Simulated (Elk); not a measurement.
**Collinear magnetic orders of GdZn with Elk**

Aim: find out whether GdZn carries moments, and which collinear order costs least.

Program: Elk 11.2.3 (patched build). Level of theory: PBE with U = 6.00 eV on Gd f; all-electron APW+lo, Dirac cores, scalar-relativistic bands. Results are calculated unless marked as measured.

This is a report of a sequence of runs, with most program output left out.

The database entry behind the starting cell differs from later determinations by our own check (about 0.4 % long), so it need not match the best structure at ambient conditions.

## Step 1: Starting point

Symmetry: Pm-3m, No. 221, cubic system. The conventional cell has a = 3.618 Å, b = 3.618 Å, c = 3.618 Å, α = 90.00°, β = 90.00°, γ = 90.00°. Nearest to Gd lie 8 Zn at 3.13 Å. Zn has 8 Gd at 3.13 Å nearest. Farther neighbours are not listed.

As a file:

```cif
data_structure
_symmetry_space_group_name_H-M 'P 1'
_symmetry_Int_Tables_number 1
_cell_length_a 3.6180
_cell_length_b 3.6180
_cell_length_c 3.6180
_cell_angle_alpha 90.000
_cell_angle_beta 90.000
_cell_angle_gamma 90.000
_cell_volume 47.36
loop_
_atom_site_label
_atom_site_type_symbol
_atom_site_fract_x
_atom_site_fract_y
_atom_site_fract_z
_atom_site_occupancy
Gd1 Gd 0.00000 0.00000 0.00000 1
Zn2 Zn 0.50000 0.50000 0.50000 1
```

## Step 2: Order 1, typed as ferro +

Parallel moments need no larger cell; this start tests for a ferromagnetic state only. A Hubbard term is added for the open shell, at a value in common use.

Moments are seeded by fields in the spheres (the last three columns under atoms), set against the wanted direction and reduced each loop.

The input, elk.in:

```
tasks
  0
  33
  73

xctype
  20

rgkmax
  7.0

nempty
  12

swidth
  0.001837

reducebf
  0.6

epsengy
  1e-05

maxscl
  100

lmaxi
  3

lmaxo
  10

lmaxapw
  10

spinpol
  .true.

sppath
  './'

avec
  6.83702911890 0.00000000000 0.00000000000
  0.00000000000 6.83702911890 0.00000000000
  0.00000000000 0.00000000000 6.83702911890

atoms
  2
  'Gd.in'
  1
  0.0000000000 0.0000000000 0.0000000000   0.000000 0.000000 -0.500000
  'Zn.in'
  1
  0.5000000000 0.5000000000 0.5000000000   0.000000 0.000000 0.000000

ngridk
  8 8 8

dft+u
  1 1
  1 3 0.220496 0.000000

plot3d
  0 0 0
  1 0 0
  0 1 0
  0 0 1
  19 19 19
```

Command:

```sh
$ OMP_NUM_THREADS=8 elk
```

Elapsed: 7.3 min, on 8 threads of Intel Xeon at 2.70GHz, shared host; peak memory 1.1 GiB.

Read from the output:

```yaml
density_of_states_at_the_fermi_level: 1.749 states/eV/cell
moment_between_the_spheres: -0.3735 μB
magnetization: -7.740 μB
final_state: ferromagnetic
largest_moment: 7.342 μB
```

The seeded moments ended reversed as a whole, which leaves the pattern as it was.

After 40 cycles the largest moment stands at 7.34 μB.

## Step 3: Start 2: antiferro q=(0,0,1/2) +-

Another pattern of signs weighs the neighbour shells otherwise.

This order needs a doubled cell of 4 atoms. Its mesh is chosen so that both cells sample the same points.

The input, elk.in:

```
tasks
  0

xctype
  20

rgkmax
  7.0

nempty
  12

swidth
  0.001837

reducebf
  0.6

epsengy
  1e-05

maxscl
  100

lmaxi
  3

lmaxo
  10

lmaxapw
  10

spinpol
  .true.

sppath
  './'

avec
  6.83702911890 0.00000000000 0.00000000000
  0.00000000000 6.83702911890 0.00000000000
  0.00000000000 0.00000000000 13.67405823779

atoms
  2
  'Gd.in'
  2
  0.0000000000 0.0000000000 0.0000000000   0.000000 0.000000 -0.500000
  0.0000000000 0.0000000000 0.5000000000   0.000000 0.000000 0.500000
  'Zn.in'
  2
  0.5000000000 0.5000000000 0.2500000000   0.000000 0.000000 0.000000
  0.5000000000 0.5000000000 0.7500000000   0.000000 0.000000 0.000000

ngridk
  8 8 4

dft+u
  1 1
  1 3 0.220496 0.000000
```

Command:

```sh
$ OMP_NUM_THREADS=8 elk
```

Wall time 41 min (8 threads); peak memory 1.7 GiB.

Spin moment in the muffin-tin sphere by atom:

| atom | spin moment in the muffin-tin sphere (μB) |
| --- | --- |
| Gd1 | -7.29 |
| Gd2 | 7.29 |
| Zn3 | 0.00 |
| Zn4 | 0.00 |

Read from the output:

- density of states at the Fermi level: 4.432 states/eV/cell
- moment between the spheres: 0 μB
- magnetization: 0 μB
- final state: antiferromagnetic

The seeded moments ended reversed as a whole, which leaves the pattern as it was.

It lies 33.2 meV a seeded atom over the first start, and its largest moment is 7.29 μB against 7.34 μB.

## Step 4: Start 3: no spin polarisation

This run holds no moments, which gives a state to set the others against.

The input, elk.in:

```
tasks
  0

xctype
  20

rgkmax
  7.0

nempty
  12

swidth
  0.001837

epsengy
  1e-05

maxscl
  100

lmaxi
  3

lmaxo
  10

lmaxapw
  10

sppath
  './'

avec
  6.83702911890 0.00000000000 0.00000000000
  0.00000000000 6.83702911890 0.00000000000
  0.00000000000 0.00000000000 6.83702911890

atoms
  2
  'Gd.in'
  1
  0.0000000000 0.0000000000 0.0000000000   0.000000 0.000000 0.000000
  'Zn.in'
  1
  0.5000000000 0.5000000000 0.5000000000   0.000000 0.000000 0.000000

ngridk
  8 8 8

dft+u
  1 1
  1 3 0.220496 0.000000
```

Command:

```sh
$ OMP_NUM_THREADS=8 elk
```

Wall time 1.7 min (8 threads); peak memory 0.66 GiB; 10 min of CPU time.

Read from the output:

```yaml
density_of_states_at_the_fermi_level: 1.628 states/eV/cell
final_state: non-magnetic (no spin polarisation)
```

It lies 8501 meV a seeded atom over the first start.

## Step 5: Ranking

These are free energies at a smearing of 0.05 eV, so its entropy term is in the differences. They are divided by the number of seeded atoms, so that cells of unlike size compare. Wavevectors q in the names are fractions of the reciprocal vectors of the first run's cell.

Orders:

| start | final state | typed order kept | energy over the lowest (meV a seeded atom) | largest sphere moment (μB) | net moment (μB a primitive cell) | DOS at the Fermi level (states/eV a primitive cell) | mesh matched | CPU time (s) |
| --- | --- | --- | --- | --- | --- | --- | --- | --- |
| ferro + | ferromagnetic | yes | 0 | 7.342 | 7.74 | 1.749 | yes | 2936 |
| antiferro q=(0,0,1/2) +- | antiferromagnetic | yes | 33.21 | 7.293 | 0 | 2.216 | yes | 17846 |
| no spin polarisation | non-magnetic | - | 8501 | 0 | 0 | 1.628 | yes | 617.2 |

## Step 6: Results

```yaml
lowest_state_found: ferromagnetic (typed ferro +)
largest_site_moment: 7.34 μB
next_state: antiferromagnetic, 33.2 meV a seeded atom higher
run_without_spin_seeds_over_the_lowest: 8501 meV a seeded atom
```

**Reading.** The lowest state found is ferromagnetic, reached from the start ferro +, with moments up to 7.34 μB. The next state costs 33 meV a seeded atom. Under a U a spinless open shell is left with part-filled orbitals, which the U penalises, so its energy is no clean measure of what the moments gain. Only 3 starts are shown; other collinear patterns, canted and longer-period orders are not. The f shell is half filled, so the spin-only picture is fair. A linearisation energy was not found in some loops, which can move the energies.

[Logs and program files are shortened in this print: banners, set-up blocks, solver, clock and traceback lines can be left out without a mark of their own.]

[Logs are printed without paths, hosts, clocks, repeated set-up lines and the standing remarks that a program may print on its own settings, such as how far it seeks lower states.]

[Hosts, paths, dates, database ids (printed as entryN), source tags and the programs' standing remarks are cut or masked in the printed files.]

[Where a cell is said to come from a database of computed structures, the database is the Materials Project.]
